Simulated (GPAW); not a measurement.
An input for GPAW 26.7.0 (RbBr (Fm-3m)):

```python
import json
import numpy as np
from gpaw.mpi import world
from gpaw import GPAW

calc = GPAW('gs.gpw').fixed_density(kpts={'size': (6, 6, 6), 'gamma': True},
    nbands=124,
    convergence={'bands': 107},
    txt='nscf.txt')
calc.write('full.gpw', mode='all')
res = {}
kpts = calc.get_ibz_k_points()
res['kpts'] = kpts
res['eigenvalues'] = [calc.get_eigenvalues(kpt=k) for k in range(len(kpts))]
res['n_electrons'] = calc.get_number_of_electrons()

if world.rank == 0:
    with open('result.json', 'w') as f:
        json.dump(res, f, default=lambda x: x.tolist())
```

The database entry behind the starting cell differs from later determinations by our own check (about 0.5 % short), so it need not match the best structure at ambient conditions.

```sh
mpirun -n 4 gpaw python run.py
```

The stored states that it reads are on a 6×6×6 mesh. Symmetry: Fm-3m, No. 225, cubic system. The conventional cell has a = 6.854 Å, b = 6.854 Å, c = 6.854 Å, α = 90.00°, β = 90.00°, γ = 90.00°. Rb has 6 Br at 3.43 Å nearest. Nearest to Br lie 6 Rb at 3.43 Å. Farther neighbours and most contacts between anions are not listed.

**Question.** Estimate wall time and host memory on 4 MPI ranks of Arm Neoverse V2, shared host.

It took 21 s; on shared hardware allow 11 s to 42 s. Peak host memory was 0.74 GiB.

[Paths, hosts, dates, memory and timing lines, banners, echoed tables and standing remarks are left out of the program output.]

[Logs are printed without paths, hosts, clocks, repeated set-up lines and the standing remarks that a program may print on its own settings, such as how far it seeks lower states.]

[Runs of the session that timed out or met a known fault of the program may be left out.]

[Hosts, paths, dates, database ids (printed as entryN), source tags and the programs' standing remarks are cut or masked in the printed files.]
